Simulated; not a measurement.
**InSb (F-43m): phonons and vibrational spectra**

Task: relax InSb (F-43m), then find its harmonic phonons.

Program: an electronic-structure code. Level of theory: DFT PBEsol, scalar-relativistic, plane waves, PAW. Results are calculated unless marked as measured.

Most raw output is cut from this account.

## 1. Starting point

Symmetry: F-43m, No. 216, cubic system. Conventional cell: a = 6.478 Å, b = 6.478 Å, c = 6.478 Å, α = 90.00°, β = 90.00°, γ = 90.00°. Nearest to In lie 4 Sb at 2.81 Å. Nearest to Sb lie 4 In at 2.81 Å. Farther neighbours are not listed.

## 2. Relaxation

The cell and atoms are relaxed, since residual forces and stress would shift the frequencies.

File input.yaml:

```yaml
crystal:
  lattice:
    - [0.0, 3.2391, 3.2391]
    - [3.2391, 0.0, 3.2391]
    - [3.2391, 3.2391, 0.0]
  atoms:
    - { symbol: In, position: [0.0, 0.0, 0.0] }
    - { symbol: Sb, position: [0.25, 0.25, 0.25] }
kpoints:
  mp_grid: { grid: [14, 14, 14] }
hamiltonian:
  xc: pbesol
scf:
  occupations: { method: gaussian, width: 0.1 }
output:
  forces: true
  stress: true
  eigenvalues: true
relax:
  adjacent_minimum: "off"
  f_tol: 0.005
  max_steps: 80
  cell: { stress_tol: 0.05 }
```

Launch:

```bash
$ dft run input.yaml --threads 4 --pin off --max-ram 8192MiB --backend cpu --events-out ev --progress --plain --runs-dir out
```

Elapsed: 11 s, on 4 threads of Arm Neoverse V2, shared host; peak memory 0.49 GiB.

The steps of the relaxation:

```
step  energy less that of the first step (eV)  largest force component (eV/Å)  pressure (GPa)  volume (Å³)
   1                                   0.0000                          0.0000            0.84        67.97
   2                                  -0.0019                          0.0000           -0.45        70.01
   3                                  -0.0031                          0.0000           -0.02        69.29
  4*                                  -0.0033                          0.0000           -0.02        69.29
```

Relaxation steps marked * repeat the geometry before them on a plane-wave basis chosen anew for their cell, so energy and pressure can jump there.

The run keeps the 24 symmetry operations that it works with, so distortions that break them were not tested.

```
conventional cell, symmetrised  before  after  change
                         a (Å)   6.478  6.520  +0.6 %
                         b (Å)   6.478  6.520  +0.6 %
                         c (Å)   6.478  6.520  +0.6 %
              volume (Å³/atom)   33.98  34.64  +1.9 %
```

Final coordinates:

```
In Sb
1.0
     0.00000    3.25990    3.25990
     3.25990    0.00000    3.25990
     3.25990    3.25990    0.00000
In Sb
1 1
Direct
  0.00000 0.00000 0.00000
  0.25000 0.25000 0.25000
```

Numbers from this step:

```
pressure          : -0.01904 GPa
volume per atom   : 34.64 Å³
gap on the k-mesh : 0 eV
```

In this step the volume went from 33.98 to 34.64 Å³/atom.

## 3. Tight relaxation

Phonons need a cell at rest on their own settings, so the relaxation is repeated with tight tolerances on forces and stress, using the mesh and the filling of the phonon run that follows.

input.yaml, the sections that differ from step 2:

```yaml
crystal:
  lattice:
    - [0.0, 3.2598961383, 3.2598961383]
    - [3.2598961383, 0.0, 3.2598961383]
    - [3.2598961383, 3.2598961383, 0.0]
  atoms:
    - { symbol: In, position: [0.0, 0.0, 0.0] }
    - { symbol: Sb, position: [0.25, 0.25, 0.25] }
scf:
  occupations: { method: methfessel_paxton, width: 0.2 }
relax:
  adjacent_minimum: "off"
  f_tol: 0.001
  max_steps: 60
  cell: { stress_tol: 0.01 }
# kpoints, hamiltonian, output: as in step 2
```

It took 12 s on 4 threads; peak memory 0.5 GiB; 45 s of CPU time.

Little changed from the start: no atom moved by 0.005 Å and no cell edge by 0.1 %.

Numbers from this step:

```yaml
pressure: 4.10e-5 GPa
volume_per_atom: 34.63 Å³
```

The forces vanish by symmetry and the pressure is 0.000 GPa, within the tolerances set. The cell now holds 34.63 Å³/atom.

## 4. Zone-centre response

The zone centre is the only wavevector solved here; it holds the modes that light can see, as far as symmetry allows. No field response is asked, since the mesh shows no gap.

input.yaml, the sections that differ from step 3:

```yaml
crystal:
  lattice:
    - [0.0, 3.2593749516, 3.2593749516]
    - [3.2593749516, 0.0, 3.2593749516]
    - [3.2593749516, 3.2593749516, 0.0]
  atoms:
    - { symbol: In, position: [0.0, 0.0, 0.0] }
    - { symbol: Sb, position: [0.25, 0.25, 0.25] }
output:
  eigenvalues: true
phonons:
  method: dfpt
# kpoints, hamiltonian, scf: as in step 3
# relax: removed
```

The job ended after 23 s (4 threads; peak memory 1.2 GiB).

Numbers from this step:

```yaml
sum_rule_residual_before_enforcement: 7.51e-5 eV/Å²
point_group: -43m
highest_optical_mode_at_the_zone_centre_no_lo_to_term: 172.7 cm⁻¹
lowest_optical_zone_centre_mode: 172.7 cm⁻¹
```

Patterns of degenerate modes are one choice out of their space. The modes at Γ (shares of kinetic energy by element, %):

```
mode  frequency (cm⁻¹)  symmetry  In %  Sb %
   1               0.0  acoustic    49    51
   2               0.0  acoustic    49    51
   3               0.0  acoustic    49    51
   4             172.7        T2    51    49
   5             172.7        T2    51    49
   6             172.7        T2    51    49
```

Displacements in mode 5 (172.7 cm⁻¹), the largest set to 1:
```
In1  0.00  1.00  0.00
Sb2  0.00 -0.94  0.00
```

Before it was imposed, the acoustic sum rule was missed by 7.5e-5 eV/Å². Small misses are needed for a sound result but don't prove that mesh and cutoff are converged. The lowest optical mode is real, 173 cm⁻¹.

## 5. What came out

```json
{
 "space group after relaxation (within 0.01 Å)": "F-43m",
 "volume per atom": "34.6 Å³",
 "electronic character": "no gap on this mesh",
 "highest optical mode at the zone centre (no LO-TO term)": "173 cm⁻¹",
 "lowest optical zone-centre mode": "173 cm⁻¹",
 "imaginary modes at Γ (the only wavevector solved)": "none"
}
```

The structure is stable against zone-centre distortions, since no mode there is imaginary; other wavevectors were not solved, so zone-boundary instabilities are untested. The optical modes at Γ form one degenerate level at 173 cm⁻¹. No dispersion was computed. Where the functional closes the gap at Γ, the partly filled states at that one point of a Γ-centred mesh soften the zone-centre modes by up to a few per cent. With no gap, or one that is small against the smearing, the frequencies hang on the k mesh and the smearing, most of all near Kohn anomalies. A semilocal functional can close a gap that the real compound would have, so the metallic treatment may be an artefact of the level. Spin-orbit coupling is left out, which can matter for the heavy elements here. These are harmonic frequencies at zero temperature: anharmonic shifts, linewidths and thermal expansion are left out.

[Logs are printed without paths, hosts, clocks, repeated set-up lines and the standing remarks that a program may print on its own settings, such as how far it seeks lower states.]

[Hosts, paths, dates, database ids (printed as entryN), source tags and the programs' standing remarks are cut or masked in the printed files.]
